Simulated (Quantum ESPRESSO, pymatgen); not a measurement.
**SiO2 (Stishovite): is the PBE cell converged?**

The experiment: a structure determination of SiO2 (Stishovite) (doi:10.1007/BF00308155, 1986; from the Crystallography Open Database) gives coordinates of symmetry P4_2/mnm and, in the standard setting, a = 4.1811 Å, c = 2.6665 Å, at 300.15 K. Of 5 other database entries left by a screen for date, conditions and known doubts (one for each paper, copies merged, outliers from papers on other subjects dropped), 5 agree within 0.3 % on the edges; their volumes differ by -0.2 to 0.0 %. The database also has entries of this formula in P3_221, C2/c and P4_12_12, which weren't examined. The calculations give a static lattice, without the thermal and zero-point expansion that the measured cell holds, so a cell somewhat smaller than measured can be the better one. Before PBE is judged against this, how far do numerical settings move its result?

Program: Quantum ESPRESSO 7.5. Level of theory: plane-wave DFT, scalar-relativistic, without spin-orbit coupling; levels PBE, program as each step says. Results are calculated unless marked as measured.

### 1. Set-up

It takes space group P4_2/mnm (No. 136, tetragonal). The conventional cell has a = 4.181 Å, b = 4.181 Å, c = 2.667 Å, α = 90.00°, β = 90.00°, γ = 90.00°. Nearest to Si lie 6 O at 1.76 to 1.81 Å. Nearest to O lie 3 Si at 1.76 to 1.81 Å. Farther neighbours and most contacts between anions are not listed.

### 2. PBE, the base run (Quantum ESPRESSO, GBRV 1.5 ultrasoft)

The work starts with PBE at the base settings of this series. The cutoff is 544 eV.

pw.in

```
&control
  calculation = 'vc-relax'
  pseudo_dir = './'
  outdir = './tmp'
  disk_io = 'none'
  tstress = .true.
  tprnfor = .true.
  forc_conv_thr = 3.89e-04
  etot_conv_thr = 1.0e-4
  nstep = 60
/
&system
  ibrav = 0
  nat = 6
  ntyp = 2
  ecutwfc = 40
  ecutrho = 240
  occupations = 'smearing'
  smearing = 'fd'
  degauss = 0.00367
/
&electrons
  conv_thr = 3.0e-08
  mixing_beta = 0.4
  electron_maxstep = 120
/
&ions
/
&cell
  press_conv_thr = 0.15
/
ATOMIC_SPECIES
  Si 28.085 si_pbe_v1.uspp.F.UPF
  O 15.999 o_pbe_v1.2.uspp.F.UPF
CELL_PARAMETERS angstrom
  4.18110000 0.00000000 0.00000000
  0.00000000 4.18110000 0.00000000
  0.00000000 0.00000000 2.66650000
ATOMIC_POSITIONS crystal
  Si 0.00000000 0.00000000 0.00000000
  Si 0.50000000 0.50000000 0.50000000
  O 0.30580000 0.30580000 0.00000000
  O 0.19420000 0.80580000 0.50000000
  O 0.69420000 0.69420000 0.00000000
  O 0.80580000 0.19420000 0.50000000
K_POINTS automatic
  7 7 10 0 0 0
```

On the command line:

```bash
$ OMP_NUM_THREADS=1 mpirun -n 4 pw.x -nk 4 -in pw.in > pw.x.log
```

The program printed:

```text
Program PWSCF v.7.5 starts

     This program is part of the open-source Quantum ESPRESSO suite
     for quantum simulation of materials; please cite
         "P. Giannozzi et al., J. Phys.:Condens. Matter 21 395502 (2009);
         "P. Giannozzi et al., J. Phys.:Condens. Matter 29 465901 (2017);
         "P. Giannozzi et al., J. Chem. Phys. 152 154105 (2020);
          URL
     in publications or presentations arising from this work. More details at

     Parallel version (MPI & OpenMP), running on       4 processor cores
     Number of MPI processes:                 4
     Threads/MPI process:                     1

     MPI processes distributed on     1 nodes
     73291 MiB available memory on the printing compute node when the environment starts

     Current dimensions of program PWSCF are:
     Max number of different atomic species (ntypx) = 10
     Max number of k-points (npk) =  40000
     Max angular momentum in pseudopotentials (lmaxx) =  4
     Message from routine setup:
     using ibrav=0 with symmetry is DISCOURAGED, use correct ibrav instead

     K-points division:     npool     =       4
     Subspace diagonalization in iterative solution of the eigenvalue problem:
     a serial algorithm will be used

     G-vector sticks info
     --------------------
     sticks:   dense  smooth     PW     G-vecs:    dense   smooth      PW
     Sum        1201     793    241                19825    10741    1899

     Using Slab Decomposition

     bravais-lattice index     =            0
     lattice parameter (alat)  =       7.9011  a.u.
     unit-cell volume          =     314.5714 (a.u.)^3
     number of atoms/cell      =            6
     number of atomic types    =            2
     number of electrons       =        32.00
     number of Kohn-Sham states=           20
     kinetic-energy cutoff     =      40.0000  Ry
     charge density cutoff     =     240.0000  Ry
     scf convergence threshold =      3.0E-08
     mixing beta               =       0.4000
     number of iterations used =            8  plain     mixing
     energy convergence thresh.=      1.0E-04
     force convergence thresh. =      3.9E-04
     press convergence thresh. =      1.5E-01
     Exchange-correlation= SLA  PW   PBE  PBE
                           (   1   4   3   4   0   0   0)
     nstep                     =           60

     celldm(1)=   7.901134  celldm(2)=   0.000000  celldm(3)=   0.000000
     celldm(4)=   0.000000  celldm(5)=   0.000000  celldm(6)=   0.000000

     crystal axes: (cart. coord. in units of alat)
               a(1) = (   1.000000   0.000000   0.000000 )
               a(2) = (   0.000000   1.000000   0.000000 )
               a(3) = (   0.000000   0.000000   0.637751 )

     reciprocal axes: (cart. coord. in units 2 pi/alat)
               b(1) = (  1.000000  0.000000  0.000000 )
               b(2) = (  0.000000  1.000000  0.000000 )
               b(3) = (  0.000000  0.000000  1.568011 )

     PseudoPot. # 1 for Si read from file:
     ./si_pbe_v1.uspp.F.UPF
     Pseudo is Ultrasoft + core correction, Zval =  4.0
     Generated by new atomic code, or converted to UPF format
     Using radial grid of  899 points,  6 beta functions with:
                l(1) =   0
                l(2) =   0
                l(3) =   1
                l(4) =   1
                l(5) =   2
                l(6) =   2
     Q(r) pseudized with  8 coefficients,  rinner =    0.900   0.900   0.900
                                                       0.900   0.900

     PseudoPot. # 2 for O  read from file:
     ./o_pbe_v1.2.uspp.F.UPF
     Pseudo is Ultrasoft + core correction, Zval =  6.0
     Generated by new atomic code, or converted to UPF format
     Using radial grid of  737 points,  5 beta functions with:
                l(1) =   0
                l(2) =   0
                l(3) =   1
                l(4) =   1
[...]
Q(r) pseudized with  8 coefficients,  rinner =    0.900   0.900   0.900
                                                       0.900   0.900

     atomic species   valence    mass     pseudopotential
     Si                4.00    28.08500     Si( 1.00)
     O                 6.00    15.99900     O ( 1.00)

     16 Sym. Ops., with inversion, found ( 8 have fractional translation)

   Cartesian axes

     site n.     atom                  positions (alat units)
         1        Si     tau(   1) = (   0.0000000   0.0000000   0.0000000  )
         2        Si     tau(   2) = (   0.5000000   0.5000000   0.3188754  )
         3        O      tau(   3) = (   0.3058000   0.3058000   0.0000000  )
         4        O      tau(   4) = (   0.1942000   0.8058000   0.3188754  )
         5        O      tau(   5) = (   0.6942000   0.6942000   0.0000000  )
         6        O      tau(   6) = (   0.8058000   0.1942000   0.3188754  )

     number of k points=    60  Fermi-Dirac smearing, width (Ry)=  0.0037
     [... k-point list left out ...]

     Dense  grid:    19825 G-vectors     FFT dimensions: (  40,  40,  30)

     Smooth grid:    10741 G-vectors     FFT dimensions: (  32,  32,  24)

     Estimated max dynamical RAM per process >      40.73 MB

     Estimated total dynamical RAM >     148.41 MB

     Check: negative core charge=   -0.000002

[...]
crystal axes: (cart. coord. in units of alat)
               a(1) = (   1.013457   0.000000   0.000000 )
               a(2) = (   0.000000   1.013457   0.000000 )
               a(3) = (   0.000000   0.000000   0.643574 )

     reciprocal axes: (cart. coord. in units 2 pi/alat)
               b(1) = (  0.986721  0.000000  0.000000 )
               b(2) = (  0.000000  0.986721  0.000000 )
               b(3) = (  0.000000  0.000000  1.553824 )

     PseudoPot. # 1 for Si read from file:
     ./si_pbe_v1.uspp.F.UPF
     Pseudo is Ultrasoft + core correction, Zval =  4.0
     Generated by new atomic code, or converted to UPF format
     Using radial grid of  899 points,  6 beta functions with:
[...]
Q(r) pseudized with  8 coefficients,  rinner =    0.900   0.900   0.900
                                                       0.900   0.900

     PseudoPot. # 2 for O  read from file:
     ./o_pbe_v1.2.uspp.F.UPF
     Pseudo is Ultrasoft + core correction, Zval =  6.0
     Generated by new atomic code, or converted to UPF format
     Using radial grid of  737 points,  5 beta functions with:
                l(1) =   0
                l(2) =   0
                l(3) =   1
                l(4) =   1
                l(5) =   2
     Q(r) pseudized with  8 coefficients,  rinner =    0.900   0.900   0.900
                                                       0.900   0.900

     atomic species   valence    mass     pseudopotential
     Si                4.00    28.08500     Si( 1.00)
     O                 6.00    15.99900     O ( 1.00)

     16 Sym. Ops., with inversion, found ( 8 have fractional translation)

   Cartesian axes

     site n.     atom                  positions (alat units)
         1        Si     tau(   1) = (   0.0000000   0.0000000  -0.0000000  )
         2        Si     tau(   2) = (   0.5067286   0.5067286   0.3217869  )
         3        O      tau(   3) = (   0.3110924   0.3110924  -0.0000000  )
         4        O      tau(   4) = (   0.1956363   0.8178210   0.3217869  )
         5        O      tau(   5) = (   0.7023649   0.7023649   0.0000000  )
         6        O      tau(   6) = (   0.8178210   0.1956363   0.3217869  )

     number of k points=    60  Fermi-Dirac smearing, width (Ry)=  0.0037
     [... k-point list left out ...]

     Dense  grid:    20489 G-vectors     FFT dimensions: (  40,  40,  30)

     Smooth grid:    11129 G-vectors     FFT dimensions: (  36,  36,  24)

     Estimated max dynamical RAM per process >      42.15 MB

     Estimated total dynamical RAM >     153.58 MB

     Check: negative core charge=   -0.000002

     Initial potential from superposition of free atoms

     starting charge      31.9987, renormalised to      32.0000
     Starting wfcs are   24 randomized atomic wfcs

[...]
per-process dynamical memory:    43.0 Mb

     Self-consistent Calculation

[...]
c_bands:  1 eigenvalues not converged
[...]
total energy              =    -148.95485280 Ry
[...]
iteration #  6     ecut=    40.00 Ry     beta= 0.40
     Davidson diagonalization with overlap
     ethr =  6.35E-08,  avg # of iterations =  3.4

     total cpu time spent up to now is       42.0 secs

     total energy              =    -148.95484162 Ry
     estimated scf accuracy    <       0.00004170 Ry

     iteration #  7     ecut=    40.00 Ry     beta= 0.40
     Davidson diagonalization with overlap
     ethr =  6.35E-08,  avg # of iterations =  2.0

     total cpu time spent up to now is       42.8 secs

     total energy              =    -148.95485248 Ry
     estimated scf accuracy    <       0.00000135 Ry

     iteration #  8     ecut=    40.00 Ry     beta= 0.40
     Davidson diagonalization with overlap
     ethr =  4.23E-09,  avg # of iterations =  2.0

     total cpu time spent up to now is       43.6 secs

     total energy              =    -148.95485268 Ry
     estimated scf accuracy    <       0.00000007 Ry

     iteration #  9     ecut=    40.00 Ry     beta= 0.40
     Davidson diagonalization with overlap
     ethr =  2.19E-10,  avg # of iterations =  3.6

     total cpu time spent up to now is       44.5 secs

     total energy              =    -148.95485273 Ry
     estimated scf accuracy    <       0.00000001 Ry

     iteration # 10     ecut=    40.00 Ry     beta= 0.40
     Davidson diagonalization with overlap
     ethr =  4.40E-11,  avg # of iterations =  2.0

     total cpu time spent up to now is       45.3 secs

     End of self-consistent calculation
     [... eigenvalues left out ...]
     the Fermi energy is    13.9350 ev

!    total energy              =    -148.95485275 Ry
     estimated scf accuracy    <          1.3E-10 Ry
     smearing contrib. (-TS)   =      -0.00000000 Ry
     internal energy E=F+TS    =    -148.95485275 Ry

     The total energy is F=E-TS. E is the sum of the following terms:
     one-electron contribution =     -16.63458831 Ry
     hartree contribution      =      32.65739078 Ry
     xc contribution           =     -38.79461311 Ry
     ewald contribution        =    -126.18304211 Ry

     convergence has been achieved in  10 iterations

     Forces acting on atoms (cartesian axes, Ry/au):

[...]
atom    2 type  1   force =     0.00000000    0.00000000    0.00000000
     atom    3 type  2   force =     0.00002257    0.00002257   -0.00000000
     atom    4 type  2   force =    -0.00002257    0.00002257   -0.00000000
     atom    5 type  2   force =    -0.00002257   -0.00002257   -0.00000000
     atom    6 type  2   force =     0.00002257   -0.00002257    0.00000000

     Total force =     0.000064     Total SCF correction =     0.000002

     Computing stress (Cartesian axis) and pressure

          total   stress  (Ry/bohr**3)                   (kbar)     P=        0.93
   0.00000693   0.00000000   0.00000000            1.02        0.00        0.00
   0.00000000   0.00000693   0.00000000            0.00        1.02        0.00
   0.00000000   0.00000000   0.00000501            0.00        0.00        0.74

     Message from routine punch:
     Nothing written, as per user request (disk_io='none')

     [... timings left out ...]
=------------------------------------------------------------------------------=
   JOB DONE.
=------------------------------------------------------------------------------=
```

It took 46 s on 4 MPI ranks of Arm Neoverse V1, shared host; peak memory 0.31 GiB; 3.1 min of CPU time.

The steps of the relaxation:

| step | energy less that of the first step (eV) | largest force (eV/Å) | volume (Å³) |
| --- | --- | --- | --- |
| 1 | 0.0000 | 0.0539 | 46.61 |
| 2 | -0.0285 | 0.3033 | 49.21 |
| 3 | -0.0527 | 0.0918 | 48.27 |
| 4 | -0.0535 | 0.0389 | 48.24 |
| 5 | -0.0538 | 0.0019 | 48.29 |
| 6 | -0.0538 | 0.0008 | 48.31 |
| 7 | -0.0538 | 0.0002 | 48.31 |
| 8 | -0.0554 | 0.0008 | 48.31 |

| conventional cell, symmetrised | before | after | change |
| --- | --- | --- | --- |
| a (Å) | 4.181 | 4.237 | +1.3 % |
| b (Å) | 4.181 | 4.237 | +1.3 % |
| c (Å) | 2.667 | 2.691 | +0.9 % |
| volume (Å³/atom) | 7.77 | 8.05 | +3.6 % |

Final coordinates:

```cif
data_structure
_symmetry_space_group_name_H-M 'P 1'
_symmetry_Int_Tables_number 1
_cell_length_a 4.2374
_cell_length_b 4.2374
_cell_length_c 2.6908
_cell_angle_alpha 90.000
_cell_angle_beta 90.000
_cell_angle_gamma 90.000
_cell_volume 48.31
loop_
_atom_site_label
_atom_site_type_symbol
_atom_site_fract_x
_atom_site_fract_y
_atom_site_fract_z
_atom_site_occupancy
Si1 Si 0.00000 0.00000 0.00000 1
Si2 Si 0.50000 0.50000 0.50000 1
O3 O 0.30696 0.30696 0.00000 1
O4 O 0.19304 0.80696 0.50000 1
O5 O 0.69304 0.69304 0.00000 1
O6 O 0.80696 0.19304 0.50000 1
```

Quantum ESPRESSO ends a cell relaxation with one calculation on a basis chosen anew, whose energy isn't comparable with those of the walk. The program keeps the symmetry of the start, so no distortion to lower symmetry was tested.

Conventional cell: a = 4.2374 Å (+1.35 %), c = 2.6909 Å (+0.91 %); volume 8.052 Å³ an atom.

PBE: volume error +3.6 %.

### 3. PBE, k-mesh 4×4×5

This run takes the base input with another k-mesh, to see whether the cell has converged in Brillouin-zone sampling.

pw.in: that of step 2 with these lines changed.

```diff
@@ -46,2 +46,2 @@
 K_POINTS automatic
-  7 7 10 0 0 0
+  4 4 5 0 0 0
```

The program printed:

```text
[banner, memory and clock lines left out]
Program PWSCF v.7.5 starts

          URL

     Message from routine setup:
     using ibrav=0 with symmetry is DISCOURAGED, use correct ibrav instead

     G-vector sticks info

     bravais-lattice index     =            0
     lattice parameter (alat)  =       7.9011  a.u.
     unit-cell volume          =     314.5714 (a.u.)^3
     number of atoms/cell      =            6
[...]
SCF correction compared to forces is large: reduce conv_thr to get better values

     Computing stress (Cartesian axis) and pressure

          total   stress  (Ry/bohr**3)                   (kbar)     P=        0.89
[...]
0.00000000   0.00000655   0.00000000            0.00        0.96        0.00
   0.00000000   0.00000000   0.00000508            0.00        0.00        0.75

     Message from routine punch:
     Nothing written, as per user request (disk_io='none')

     [... timings left out ...]
[key lines of the parts left out:]
!    total energy              =    -148.95467182 Ry
the Fermi energy is    13.8256 ev
convergence has been achieved in  10 iterations
```

Wall time 19 s (4 MPI ranks); peak memory 0.3 GiB.

Conventional cell: a = 4.2369 Å (+1.33 %), c = 2.6913 Å (+0.93 %); volume 8.052 Å³ an atom.

PBE, k-mesh 4×4×5: volume error +3.6 %, against +3.6 % for PBE; the edges move by 0.02 % at most.

### 4. PBE, cutoff 735 eV

This run takes the base input with another plane-wave cutoff, for wavefunctions and density alike. Stress converges more slowly with the basis than energy does, so cells feel a low cutoff first.

pw.in: that of step 3 with these lines changed.

```diff
@@ -15,4 +15,4 @@
   ntyp = 2
-  ecutwfc = 40
-  ecutrho = 240
+  ecutwfc = 54
+  ecutrho = 324
   occupations = 'smearing'
@@ -46,2 +46,2 @@
 K_POINTS automatic
-  4 4 5 0 0 0
+  7 7 10 0 0 0
```

The program printed:

```text
[banner, memory and clock lines left out]
Program PWSCF v.7.5 starts

          URL

     Message from routine setup:
     using ibrav=0 with symmetry is DISCOURAGED, use correct ibrav instead

     G-vector sticks info

     bravais-lattice index     =            0
     lattice parameter (alat)  =       7.9011  a.u.
     unit-cell volume          =     314.5714 (a.u.)^3
     number of atoms/cell      =            6
[...]
SCF correction compared to forces is large: reduce conv_thr to get better values

     Computing stress (Cartesian axis) and pressure

          total   stress  (Ry/bohr**3)                   (kbar)     P=        0.15
[...]
0.00000000   0.00000128   0.00000000            0.00        0.19        0.00
   0.00000000   0.00000000   0.00000059            0.00        0.00        0.09

     Message from routine punch:
     Nothing written, as per user request (disk_io='none')

     [... timings left out ...]
[key lines of the parts left out:]
!    total energy              =    -148.95720427 Ry
the Fermi energy is    13.9484 ev
convergence has been achieved in  10 iterations
```

Elapsed: 72 s, on 4 MPI ranks; peak memory 0.39 GiB; 4.8 min of CPU time.

Conventional cell: a = 4.2363 Å (+1.32 %), c = 2.6903 Å (+0.89 %); volume 8.047 Å³ an atom.

PBE, cutoff 735 eV: volume error +3.6 %, against +3.6 % for PBE; the edges move by 0.03 % at most.

### 5. PBE, k-mesh 5×5×8

This run takes the base input with another k-mesh, to see whether the cell has converged in Brillouin-zone sampling.

pw.in: that of step 4 with these lines changed.

```diff
@@ -15,4 +15,4 @@
   ntyp = 2
-  ecutwfc = 54
-  ecutrho = 324
+  ecutwfc = 40
+  ecutrho = 240
   occupations = 'smearing'
@@ -46,2 +46,2 @@
 K_POINTS automatic
-  7 7 10 0 0 0
+  5 5 8 0 0 0
```

The program printed:

```text
[banner, memory and clock lines left out]
Program PWSCF v.7.5 starts

          URL

     Message from routine setup:
     using ibrav=0 with symmetry is DISCOURAGED, use correct ibrav instead

     G-vector sticks info

     bravais-lattice index     =            0
     lattice parameter (alat)  =       7.9011  a.u.
     unit-cell volume          =     314.5714 (a.u.)^3
     number of atoms/cell      =            6
[...]
SCF correction compared to forces is large: reduce conv_thr to get better values

     Computing stress (Cartesian axis) and pressure

          total   stress  (Ry/bohr**3)                   (kbar)     P=        0.95
[...]
0.00000000   0.00000704   0.00000000            0.00        1.04        0.00
   0.00000000   0.00000000   0.00000520            0.00        0.00        0.77

     Message from routine punch:
     Nothing written, as per user request (disk_io='none')

     [... timings left out ...]
[key lines of the parts left out:]
!    total energy              =    -148.95485013 Ry
the Fermi energy is    13.9351 ev
convergence has been achieved in  10 iterations
```

Elapsed: 28 s, on 4 MPI ranks; peak memory 0.3 GiB.

Conventional cell: a = 4.2374 Å (+1.35 %), c = 2.6909 Å (+0.91 %); volume 8.052 Å³ an atom.

PBE, k-mesh 5×5×8: volume error +3.6 %, against +3.6 % for PBE; the edges move by 0.00 % at most.

[end of part 1 of 2]

[Logs are printed without paths, hosts, clocks, repeated set-up lines and the standing remarks that a program may print on its own settings, such as how far it seeks lower states.]

[Hosts, paths, dates, database ids (printed as entryN), source tags and the programs' standing remarks are cut or masked in the printed files.]

[Quantum ESPRESSO's closing line is left out.]
